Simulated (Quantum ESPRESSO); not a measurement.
## Li2O (Fm-3m): the LO frequency by hand

How high does the longitudinal optical mode of Li2O (Fm-3m) lie, given the transverse one, the Born charge and ε∞?

Program: Quantum ESPRESSO 7.5. Level of theory: DFT PBE, scalar-relativistic, plane waves, GBRV ultrasoft pseudopotentials. Results are calculated unless marked as measured.

**1. Set-up**

The structure is cubic, space group Fm-3m (No. 225). The conventional cell has a = 4.626 Å, b = 4.626 Å, c = 4.626 Å, α = 90.00°, β = 90.00°, γ = 90.00°. Nearest to Li lie 4 O at 2.00 Å. Nearest to O lie 8 Li at 2.00 Å. Farther neighbours and most contacts between anions are not listed.

This is the cell after its relaxation at this level of theory, not the database cell from which that began.

**2. What the response run gave**

A linear-response run on the relaxed cell, with the response to an electric field; only its zone-centre results are used. Cutoff 55 Ry, k mesh 8×8×8.

What it wrote:

```text
[banners, grids, parts of the stress and lines that vanish by symmetry left out]
Program PHONON v.7.5
     Reading xml data from directory:

[...]
Exchange-correlation= PBE
                           (   1   4   3   4   0   0   0)
[...]
kinetic-energy cut-off    =      55.0000  Ry
     charge density cut-off    =     440.0000  Ry
     convergence threshold     =      1.0E-18
[...]
Exchange-correlation= PBE
                           (   1   4   3   4   0   0   0)
[...]
q = (   0.0000000   0.0000000   0.0000000 )
     49 Sym.Ops. (with q -> -q+G )
     G cutoff =  425.8926  (  26133 G-vectors)     FFT grid: ( 45, 45, 45)
     G cutoff =  212.9463  (   9257 G-vectors)  smooth grid: ( 30, 30, 30)
     number of k points=    29
[...]
Mode symmetry, O_h (m-3m)  point group:
[...]
Dielectric constant
[...]
End of electric fields calculation
          Dielectric constant in cartesian axis
          (       2.911446625      -0.000000000       0.000000000 )
          (      -0.000000000       2.911446625       0.000000000 )
          (       0.000000000      -0.000000000       2.911446625 )
          Effective charges (d Force / dE) in cartesian axis without acoustic sum rule applied (asr)
           atom    1  Li    Mean Z*:        0.90576
      Ex  (        0.90576       -0.00000       -0.00000 )
      Ey  (       -0.00000        0.90576        0.00000 )
      Ez  (       -0.00000        0.00000        0.90576 )
           atom    2  Li    Mean Z*:        0.90576
      Ex  (        0.90576       -0.00000       -0.00000 )
      Ey  (       -0.00000        0.90576        0.00000 )
      Ez  (       -0.00000        0.00000        0.90576 )
           atom    3  O     Mean Z*:       -1.81109
      Ex  (       -1.81109       -0.00000        0.00000 )
      Ey  (       -0.00000       -1.81109       -0.00000 )
      Ez  (        0.00000       -0.00000       -1.81109 )
          Effective charges Sum: Mean:        0.00042
[...]
Effective charges (d Force / dE) in cartesian axis with asr applied:
           atom    1  Li    Mean Z*:        0.90561
[...]
atom    2  Li    Mean Z*:        0.90561
[...]
atom    3  O     Mean Z*:       -1.81123
[...]
Representation #   1 modes #   1   2   3
[...]
End of self-consistent calculation
     Convergence has been achieved
     Representation #   2 modes #   4   5   6
[...]
End of self-consistent calculation
     Convergence has been achieved
     Representation #   3 modes #   7   8   9
[...]
End of self-consistent calculation
     Convergence has been achieved
[...]
Dielectric constant in cartesian axis
          (       2.911446625      -0.000000000       0.000000000 )
          (      -0.000000000       2.911446625       0.000000000 )
          (       0.000000000      -0.000000000       2.911446625 )
          Effective charges (d Force / dE) in cartesian axis without acoustic sum rule applied (asr)
           atom    1  Li    Mean Z*:        0.90576
      Ex  (        0.90576       -0.00000       -0.00000 )
      Ey  (       -0.00000        0.90576        0.00000 )
      Ez  (       -0.00000        0.00000        0.90576 )
           atom    2  Li    Mean Z*:        0.90576
      Ex  (        0.90576       -0.00000       -0.00000 )
      Ey  (       -0.00000        0.90576        0.00000 )
      Ez  (       -0.00000        0.00000        0.90576 )
           atom    3  O     Mean Z*:       -1.81109
      Ex  (       -1.81109       -0.00000        0.00000 )
      Ey  (       -0.00000       -1.81109       -0.00000 )
      Ez  (        0.00000       -0.00000       -1.81109 )
          Effective charges Sum: Mean:        0.00042
[...]
Effective charges (d Force / dE) in cartesian axis with asr applied:
           atom    1  Li    Mean Z*:        0.90561
[...]
atom    2  Li    Mean Z*:        0.90561
[...]
atom    3  O     Mean Z*:       -1.81123
[...]
q = (    0.000000000   0.000000000   0.000000000 )
[...]
freq (    1) =      -0.345795 [THz] =     -11.534493 [cm-1]
     freq (    2) =      -0.345795 [THz] =     -11.534493 [cm-1]
     freq (    3) =      -0.345795 [THz] =     -11.534493 [cm-1]
     freq (    4) =      12.708915 [THz] =     423.923761 [cm-1]
     freq (    5) =      12.708915 [THz] =     423.923761 [cm-1]
     freq (    6) =      12.708915 [THz] =     423.923761 [cm-1]
     freq (    7) =      15.595885 [THz] =     520.222732 [cm-1]
     freq (    8) =      15.595885 [THz] =     520.222732 [cm-1]
     freq (    9) =      15.595885 [THz] =     520.222732 [cm-1]
[...]
Mode symmetry, O_h (m-3m)  point group:
     freq (   1-   3) =        -11.5  [cm-1]   --> T_1u G_15  G_4- I
     freq (   4-   6) =        423.9  [cm-1]   --> T_1u G_15  G_4- I
     freq (   7-   9) =        520.2  [cm-1]   --> T_2g G_25' G_5+ R

   JOB DONE.
```

```
                       quantity   value
             cell volume Ω (Å³)  24.751
                 mass of Li (u)   6.940
                  mass of O (u)  15.999
     Born charge of Li, raw (e)   0.906
      Born charge of O, raw (e)  -1.811
                             ε∞   2.911
ω(TO) after the sum rule (cm⁻¹)   424.1
```

**3. The calculation**

The charges must sum to zero over the cell; taking off their mean, 0.000 e, leaves Z* = -1.811 e on O. In the polar mode O moves against the two Li, so the reduced mass is μ = 16.00 × 13.88 / 29.88 = 7.432 u.

A longitudinal wave builds up a field that adds to the restoring force: ω(LO)² = ω(TO)² + 4π Z*² / (μ Ω ε∞), in Hartree atomic units. With μ = 13548 electron masses and Ω = 167.03 bohr³ the second term is 6.2575e-06 Ha², or 301418 cm⁻² (1 Ha = 219474.6 cm⁻¹).

So ω(LO) = √(179844 + 301418) = 693.7 cm⁻¹, and by the Lyddane-Sachs-Teller relation ε₀ = ε∞ (ω(LO)/ω(TO))² = 7.79.

**4. Check against the program**

The analysis program adds the same non-analytic term to the full matrix, here for q along (1 0 0).

What it wrote:

```text
[banners, grids, parts of the stress and lines that vanish by symmetry left out]
[banner, memory and clock lines left out]
Program DYNMAT v.7.5

     Reading Dynamical Matrix from file g.dyn
     ...Force constants read
     ...epsilon and Z* read

     Polarizability (A^3 units)
     multiply by 0.610818 for Clausius-Mossotti correction
         3.764882   -0.000000    0.000000
        -0.000000    3.764882   -0.000000
         0.000000    0.000000    3.764882

     IR activities are in (D/A)^2/amu units

# mode   [cm-1]    [THz]      IR
    1     -0.00   -0.0000    0.0000
    2      0.00    0.0000    0.0000
[...]
8    520.37   15.6004    0.0000
    9    693.72   20.7972   10.1836

[end of the log left out, with the tail of the file of modes that dynmat.x writes under the same name]
```

ε₀ comes from the program's run without a direction of q.

```
    quantity  by hand  program
ω(LO) (cm⁻¹)    693.7    693.7
          ε₀     7.79     7.79
```

**5. Results**

| Property | Result |
| --- | --- |
| TO mode | 424.1 cm⁻¹ |
| LO mode | 693.7 cm⁻¹ |
| static dielectric constant | 7.791 |

**Reading.** The LO mode of Li2O (Fm-3m) lies at 694 cm⁻¹, 270 cm⁻¹ above the TO mode; the formula meets the program within 0.1 cm⁻¹, as it must for a cubic crystal with one polar mode. ω(LO)² − ω(TO)² goes with Z*²/ε∞: an error of 5 % in ε∞ would move the LO mode by 10.4 cm⁻¹, and semilocal functionals tend to overestimate ε∞. The acoustic modes of the response miss zero by 12 cm⁻¹, a numerical error that can touch the optical modes as well. These are harmonic values at zero temperature, at the volume of this functional, for the structure held cubic; stability elsewhere in the zone is no part of this calculation.

Measured cost of this study's runs, whether or not they are used above (PBE, Li2O, 3 atoms, k-mesh 8×8×8, cutoff 55 Ry), on shared hosts:

| program | run | hardware | runs | wall time |
| --- | --- | --- | --- | --- |
| Quantum ESPRESSO's pw.x | SCF | 4 MPI ranks of AMD EPYC 9B45 (Zen 5) | 1 | 2.5 s |
| Quantum ESPRESSO's ph.x | phonons by linear response | 4 MPI ranks of AMD EPYC 9B45 (Zen 5) | 1 | 22 s |
| Quantum ESPRESSO's dynmat.x | zone-centre modes, IR and Raman | 1 thread of AMD EPYC 9B45 (Zen 5) | 2 | 0.54 s each |

Each time is that of one step. Some steps read the files of earlier runs, which need not all be listed here.

[Host names and launcher messages were left out of these logs when they were recorded.]

[Logs are printed without paths, hosts, clocks, repeated set-up lines and the standing remarks that a program may print on its own settings, such as how far it seeks lower states.]

[Hosts, paths, dates, database ids (printed as entryN), source tags and the programs' standing remarks are cut or masked in the printed files.]
